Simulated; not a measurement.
# Angle-resolved view of the (111) face of bcc Li (12-atom slab), part 3 of 3

Aim: the bands that angle-resolved photoemission would see on the (111) face of bcc Li (12-atom slab), and the vacuum level.

DFT, LDA, plane-wave PAW, default files, scalar-relativistic.

So far, work function, upper face (eV): step 3 (relaxing the atoms) 3.02.

**4. Bands by layer (continued)**

Regions along c: top from 15.1 to 21.6 Å, middle from 10.8 to 13.3 Å.

States with weight above 0.08 nearest the zero at K of the zone, within the window kept, -3.3 to 2.9 eV (levels that the program groups as degenerate share a row):

| E (eV) | weight, total | weight, top | weight, middle |
| --- | --- | --- | --- |
| -1.34 | 2.00 | 0.31 | 0.60 |
| -1.33 | 1.00 | 0.14 | 0.34 |
| -0.94 | 2.00 | 0.62 | 0.10 |
| -0.92 | 1.00 | 0.29 | 0.02 |
| -0.13 | 2.00 | 0.59 | 0.60 |
| -0.10 | 1.00 | 0.25 | 0.42 |
| 0.73 | 2.00 | 0.50 | 0.29 |
| 1.07 | 1.00 | 0.38 | 0.03 |
| 1.43 | 1.00 | 0.34 | 0.12 |
| 2.38 | 2.00 | 0.90 | 0.08 |

States with weight above 0.08 nearest the zero at Γ of the zone, within the window kept, -3.3 to 2.9 eV (levels that the program groups as degenerate share a row):

| E (eV) | weight, total | weight, top | weight, middle |
| --- | --- | --- | --- |
| -2.15 | 1.00 | 0.31 | 0.30 |
| -1.21 | 1.00 | 0.29 | 0.10 |
| -0.24 | 1.00 | 0.33 | 0.16 |
| 0.83 | 1.00 | 0.36 | 0.13 |
| 1.82 | 1.00 | 0.32 | 0.09 |
| 2.25 | 2.00 | 0.34 | 0.53 |
| 2.36 | 2.00 | 0.32 | 0.63 |
| 2.68 | 2.00 | 0.65 | 0.13 |
| 2.83 | 1.00 | 0.32 | 0.11 |
| 2.85 | 2.00 | 0.64 | 0.09 |

States with weight above 0.08 nearest the zero at M of the zone, within the window kept, -3.3 to 2.9 eV (levels that the program groups as degenerate share a row):

| E (eV) | weight, total | weight, top | weight, middle |
| --- | --- | --- | --- |
| -1.42 | 1.00 | 0.31 | 0.05 |
| -1.41 | 1.00 | 0.30 | 0.03 |
| -0.63 | 1.00 | 0.32 | 0.27 |
| -0.62 | 1.00 | 0.26 | 0.39 |
| 0.19 | 1.00 | 0.25 | 0.14 |
| 0.33 | 1.00 | 0.16 | 0.30 |
| 0.44 | 1.00 | 0.33 | 0.08 |
| 0.79 | 1.00 | 0.33 | 0.03 |
| 1.20 | 1.00 | 0.33 | 0.14 |
| 1.78 | 1.00 | 0.39 | 0.10 |

The largest force component on a free atom is 0.024 eV/Å, so the atoms are at rest for these settings too. At the Fermi level the DOS is 6.42 states/eV a cell.

**5. Other settings**

This step: DFT, LDA, plane-wave PAW, default files, scalar-relativistic; changed: scf.initial_density.chi_scale = 0.0, crystal.symmetry = {"detect": false}, magnetization = {"spin_polarized": true}.

Some settings are changed to see whether the read-outs move.

Input file input.yaml:

```yaml
crystal:
  lattice:
    - [4.9628996544, 0.0, 0.0]
    - [2.4814498272, 4.2979971772, 0.0]
    - [0.0, 0.0, 24.1435241482]
  atoms:
    - { symbol: Li, position: [0.0, 0.0, 0.7222873919] }
    - { symbol: Li, position: [0.3333333333, 0.3333333333, 0.6771849076] }
    - { symbol: Li, position: [0.6666666667, 0.6666666667, 0.6473374482] }
    - { symbol: Li, position: [0.0, 0.0, 0.603512506] }
    - { symbol: Li, position: [0.3333333333, 0.3333333333, 0.562939091] }
    - { symbol: Li, position: [0.6666666667, 0.6666666667, 0.520979697] }
    - { symbol: Li, position: [0.0, 0.0, 0.479020303] }
    - { symbol: Li, position: [0.3333333333, 0.3333333333, 0.437060909] }
    - { symbol: Li, position: [0.6666666667, 0.6666666667, 0.396487494] }
    - { symbol: Li, position: [0.0, 0.0, 0.3526625518] }
    - { symbol: Li, position: [0.3333333333, 0.3333333333, 0.3228150924] }
    - { symbol: Li, position: [0.6666666667, 0.6666666667, 0.2777126081] }
  symmetry: { detect: false }
kpoints:
  mp_grid: { grid: [12, 12, 1] }
scf:
  occupations: { method: fermi_dirac, width: 0.05 }
  n_extra_bands: 11
  initial_density: { chi_scale: 0.0 }
hamiltonian:
  xc: lda
  pseudopotentials: { kind: paw }
output:
  forces: true
  write_potential: true
  volumetric_format: []
  dos:
    projected: true
    de: 0.05
    e_range: [-30, 12]
    method: { smearing: { sigma: 0.15, scheme: gaussian } }
magnetization:
  spin_polarized: true
```

Command:

```console
$ dft run input.yaml --threads 2 --pin off --max-ram 4096MiB --backend cpu --events-out ev --progress --plain --runs-dir out
```

Wall time 2.1 min (2 threads of Arm Neoverse V2, shared host); peak memory 1.8 GiB.

Numbers from this step:

* symmetry operations: 1
* share of occupied states in no projected shell: 0.0931 of the occupied states in the window
* work function, upper face: 2.998 eV
* work function, lower face: 2.998 eV

The DOS has structure finer than the step of the table below, so its rows give means over 0.25 eV, whole bins alone (the curve runs from -5.17 to 2.62 eV). Peaks (eV: height): total 0.525: 7.28, 2.425: 7.06; Li 2s -1.775: 3.86, -0.875: 4.65, -0.275: 4.64, 2.425: 2.56; Li 2p* 0.825: 4.81, 1.825: 4.14, 2.525: 4.67.

* holds the states left over by the projection beside any projected weight of its own. The DOS by E, zero at the Fermi level; means over each step; values in states/eV/cell:

| E (eV) | total | Li 2s | Li 2p* |
| --- | --- | --- | --- |
| -4.00 | 0 | 0 | 0 |
| -3.75 | 0.00161 | 0.00160 | 0 |
| -3.50 | 0.122 | 0.122 | 3.0e-4 |
| -3.25 | 0.863 | 0.861 | 0.00272 |
| -3.00 | 1.53 | 1.52 | 0.00828 |
| -2.75 | 2.27 | 2.25 | 0.0198 |
| -2.50 | 2.43 | 2.40 | 0.0306 |
| -2.25 | 2.71 | 2.66 | 0.0505 |
| -2.00 | 3.33 | 3.25 | 0.0805 |
| -1.75 | 3.76 | 3.63 | 0.128 |
| -1.50 | 3.46 | 3.30 | 0.161 |
| -1.25 | 4.30 | 4.03 | 0.266 |
| -1.00 | 4.57 | 4.19 | 0.374 |
| -0.75 | 4.95 | 4.40 | 0.548 |
| -0.50 | 4.89 | 4.14 | 0.756 |
| -0.25 | 5.81 | 4.54 | 1.27 |
| 0.00 | 6.47 | 4.54 | 1.93 |
| 0.25 | 7.05 | 3.90 | 3.14 |
| 0.50 | 7.11 | 3.24 | 3.87 |
| 0.75 | 6.87 | 2.37 | 4.50 |
| 1.00 | 5.89 | 1.91 | 3.98 |
| 1.25 | 5.47 | 1.89 | 3.58 |
| 1.50 | 5.21 | 1.61 | 3.60 |
| 1.75 | 5.48 | 1.44 | 4.04 |
| 2.00 | 4.58 | 1.26 | 3.32 |
| 2.25 | 4.90 | 1.62 | 3.28 |
| 2.50 | 6.53 | 2.14 | 4.38 |

This run's widths, added to any smearing of the DOS itself: Gaussian 0.2 eV, Lorentzian 0.2 eV plus 0.08 an eV of depth. The intensity by binding energy, zero at the Fermi level; values in % of the maximum within 13 eV:

| binding energy (eV) | 21.2 eV | 150 eV | 1486.7 eV | 5414.7 eV = 9251.7 eV |
| --- | --- | --- | --- | --- |
| -1.0 | 3.21 | 3.20 | 3.20 | 3.20 |
| -0.5 | 7.38 | 7.33 | 7.29 | 7.28 |
| 0.0 | 58.8 | 58.3 | 57.2 | 57.1 |
| 0.5 | 98.8 | 98.3 | 97.8 | 97.8 |
| 1.0 | 96.3 | 96.6 | 96.7 | 96.7 |
| 1.5 | 81.3 | 81.2 | 82.4 | 82.5 |
| 2.0 | 71.0 | 70.8 | 72.5 | 72.6 |
| 2.5 | 52.8 | 52.2 | 54.2 | 54.4 |
| 3.0 | 33.3 | 32.6 | 34.5 | 34.7 |
| 3.5 | 11.4 | 11.1 | 11.8 | 11.9 |
| 4.0 | 3.95 | 3.87 | 4.07 | 4.08 |
| 4.5 | 2.16 | 2.13 | 2.21 | 2.22 |
| 5.0 | 1.41 | 1.39 | 1.45 | 1.45 |

Spectra as before, but with a recipe of its own (widths, and in some runs the light), which changes peak heights and what is resolved: Gaussian 0.2 eV, Lorentzian 0.2 eV plus 0.08 times the binding energy, linear light, analyser at 0°, emission 45° from the normal, Fermi edge at 20 K; some photon energies differ too.

Side by side:

| quantity | this run | base run | difference |
| --- | --- | --- | --- |
| work function, upper face (eV) | 2.9984 | 2.9988 | -4.0e-4 |
| work function, lower face (eV) | 2.9984 | 2.9988 | -4.0e-4 |

The work function move by 0.00 eV at most against the base run, and the converged energy is the same to the last digits.

**6. Results**

| Property | Result |
| --- | --- |
| work function | 3.00 eV |
| states held at the top | 1.07 eV at K (38 % on each face); 2.38 eV at K (45 % on each face) |

What this shows: The Fermi level of the (111) face of bcc Li (12-atom slab) lies 3.00 eV below the vacuum. 2 levels of weight over 0.3 between −3.0 and 2.9 eV at the labelled points keep to the outer layers (over 36 % in the top region, under 6 % in the middle), as surface states do; of these the nearest to the zero is at 1.07 eV (K), an empty state that only inverse or two-photon photoemission would see. The slab's own atoms span 10.7 Å, so bulk bands appear as a few quantum-well levels, and states of the two faces can mix.

[Logs are printed without paths, hosts, clocks, repeated set-up lines and the standing remarks that a program may print on its own settings, such as how far it seeks lower states.]

[Hosts, paths, dates, database ids (printed as entryN), source tags and the programs' standing remarks are cut or masked in the printed files.]

[Maps of the electrostatic potential energy from the program leave out the sawtooth potential of an applied field or a dipole correction, so their vacuum need not be flat; work functions include it.]
